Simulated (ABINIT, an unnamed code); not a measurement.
# NbInO4 (P2/c): changed settings of a GW run in ABINIT

A base run on NbInO4 (P2/c), then changed inputs.

Main program and level: ABINIT 10.8.3; LDA and many-body steps on it, plane waves.

This is a report of a sequence of runs, with most program output left out.

## (1) Starting point

The structure is monoclinic, space group P2/c (No. 13). The conventional cell has a = 4.835 Å, b = 5.771 Å, c = 5.144 Å, α = 90.00°, β = 91.13°, γ = 90.00°. Nearest to Nb lie 6 O at 1.88 to 2.15 Å. Nearest to In lie 6 O at 2.10 to 2.23 Å. Nearest to O lie 1 Nb at 1.88 Å and 2 In at 2.15 to 2.23 Å. Nearest to O lie 2 Nb at 1.98 to 2.15 Å and 1 In at 2.10 Å. Farther neighbours and most contacts between anions are not listed.

The cell and positions come from the Crystallography Open Database and are kept as given unless a step says otherwise.

## (2) Screening, 2×2×2 mesh, 232 bands, screening to 141.5 eV

This step: ABINIT 10.8.3; RPA screening on LDA, plane waves, norm-conserving pseudopotentials.

The RPA dielectric matrix is built and inverted for each q.

File run.abi:

```
acell 3*1.0 Angstrom
rprim 
  4.835500000000 0.000000000000 -0.000000000000
  0.000000000000 5.770900000000 0.000000000000
  -0.101444525800 0.000000000000 5.142999611900
ntypat 3
znucl 41 49 8
natom 12
typat 1 1 2 2 3 3 3 3 3 3 3 3
xred 
  0.000000000000 0.177900000000 0.250000000000
  0.000000000000 0.822100000000 0.750000000000
  0.500000000000 0.682500000000 0.250000000000
  0.500000000000 0.317500000000 0.750000000000
  0.260000000000 0.618000000000 0.901000000000
  0.740000000000 0.618000000000 0.599000000000
  0.740000000000 0.382000000000 0.099000000000
  0.260000000000 0.382000000000 0.401000000000
  0.217000000000 0.898000000000 0.438000000000
  0.783000000000 0.898000000000 0.062000000000
  0.783000000000 0.102000000000 0.562000000000
  0.217000000000 0.102000000000 0.938000000000
pp_dirpath "pseudos"
pseudos "Nb.upf, In.upf, O.upf"
ecut 42
ngkpt 2 2 2
nshiftk 1
shiftk 0 0 0
kptopt 1
chksymbreak 0
istwfk *1
occopt 1
irdwfk 1
optdriver 3
nband 232
ecuteps 5.2
inclvkb 2
awtr 1
symchi 1
indata_prefix "in"
outdata_prefix "out"
tmpdata_prefix "tmp"
```

On the command line:

```console
$ OMP_NUM_THREADS=1 mpirun -n 16 abinit run.abi > log
```

The job ended after 2.9 min (16 MPI ranks of Arm Neoverse V2, shared host; peak memory 14 GiB).

Numbers from this step:

```yaml
eps_infinity_with_local_fields_on_this_mesh_along_the_program_s_q_direction: 5.404
the_same_without_local_fields: 5.855
plasma_frequency: 33.38 eV
plane_waves_in_the_screening_matrix: 539
```

Local fields lower ε∞ by 8 %. On a Γ-centred mesh this coarse the value itself is usually too large, while a short band sum pulls it down.

## (3) Base

The self-energy is evaluated for the states that the input lists, and the levels follow from it, in one-shot runs by the linearised quasiparticle equation.

This step: G0W0 on LDA, plane waves, norm-conserving pseudopotentials.

run.abi, as its differences from that of step 2:

```diff
@@ -33,8 +33,19 @@
 irdwfk 1
-optdriver 3
+optdriver 4
 nband 232
+gwcalctyp 0
+ecutsigx 42
+symsigma 1
+nkptgw 3
+kptgw 
+  0.5000000000 0.0000000000 0.0000000000
+  0.0000000000 0.5000000000 0.0000000000
+  0.0000000000 0.0000000000 0.0000000000
+bdgw 
+  57 61
+  57 60
+  57 60
 ecuteps 5.2
-inclvkb 2
-awtr 1
-symchi 1
+irdscr 1
+ppmodel 1
 indata_prefix "in"
```

It took 25 s on 16 MPI ranks; peak memory 6.2 GiB; 6.5 min of CPU time.

Numbers from this step:

```
G0W0 gap on the points computed              : 5.02 eV
starting gap on the mesh                     : 3.324 eV
k of the valence top                         : 0, 0.5, 0
k of the conduction bottom                   : 0, 0.5, 0
Z at the valence top                         : 0.784
Z at the conduction bottom                   : 0.824
least direct G0W0 gap on the computed points : 5.02 eV
```

The gap on the mesh goes from 3.32 eV to 5.02 eV, a correction of +1.70 eV.

## (4) Exchange cutoff

run.abi, as its differences from that of step 3:

```diff
@@ -36,3 +36,3 @@
 gwcalctyp 0
-ecutsigx 42
+ecutsigx 6.3
 symsigma 1
```

Run time: 23 s. Hardware: 16 MPI ranks; peak memory 6.1 GiB; 6.1 min of CPU time.

This step gave:

```
G0W0 gap on the points computed              : 4.695 eV
starting gap on the mesh                     : 3.324 eV
k of the valence top                         : 0, 0.5, 0
k of the conduction bottom                   : 0, 0.5, 0
Z at the valence top                         : 0.784
Z at the conduction bottom                   : 0.824
least direct G0W0 gap on the computed points : 4.695 eV
```

## (5) Side by side

Times are wall times on 16 MPI ranks of Arm Neoverse V2, shared host, good to a factor of about two. A run's time includes the screening step that it read.

```
            run   mesh  bands  screening cutoff (eV)  DFT gap (eV)  gap on the mesh (eV)  direct (eV)  ε∞ used     time
           base  2×2×2    232                  141.5         3.324                 5.020        5.020     5.40  3.3 min
exchange cutoff  2×2×2    232                  141.5         3.324                 4.695        4.695     5.40  3.3 min
```

## (6) Summary of results

- base: 5.020 eV
- exchange cutoff: 4.695 eV
- known limits: not at the basis limit; no spin-orbit coupling; coarse k mesh

What this shows: Exchange cutoff: −0.325 eV against base (keys changed: ecutsigx). Bands and cutoff are finite, so the gap is not at the basis limit. The miss can reach some tenths of an eV and take either sign; the mesh is an error of its own. In the G0W0 runs levels were corrected at 3 k points alone, so a gap called «on the mesh» is the least over those, and an edge elsewhere would be missed. A denser mesh or path gives a starting gap of 3.25 eV: the GW mesh misses a band edge, so its gaps are not the fundamental one. The 2×2×2 mesh is coarse for this cell, which bears on the long-range parts of exchange and screening. The many-body steps are scalar-relativistic: spin-orbit coupling is not in them.

[Paths, hosts, dates, memory and timing lines, banners, echoed tables and standing remarks are left out of the program output.]

[Logs are printed without paths, hosts, clocks, repeated set-up lines and the standing remarks that a program may print on its own settings, such as how far it seeks lower states.]

[Runs of the session that timed out or met a known fault of the program may be left out.]

[Hosts, paths, dates, database ids (printed as entryN), source tags and the programs' standing remarks are cut or masked in the printed files.]

[G0W0 gaps are taken among the corrected bands and points alone; a level outside them can change the order at an edge.]

[Where the unnamed code stands beside ABINIT at settings called matched, ABINIT's density can come from a denser mesh and the files from another edition; pairs whose starting gaps differed by over 0.03 eV were left out, so agreement reads better than it is.]
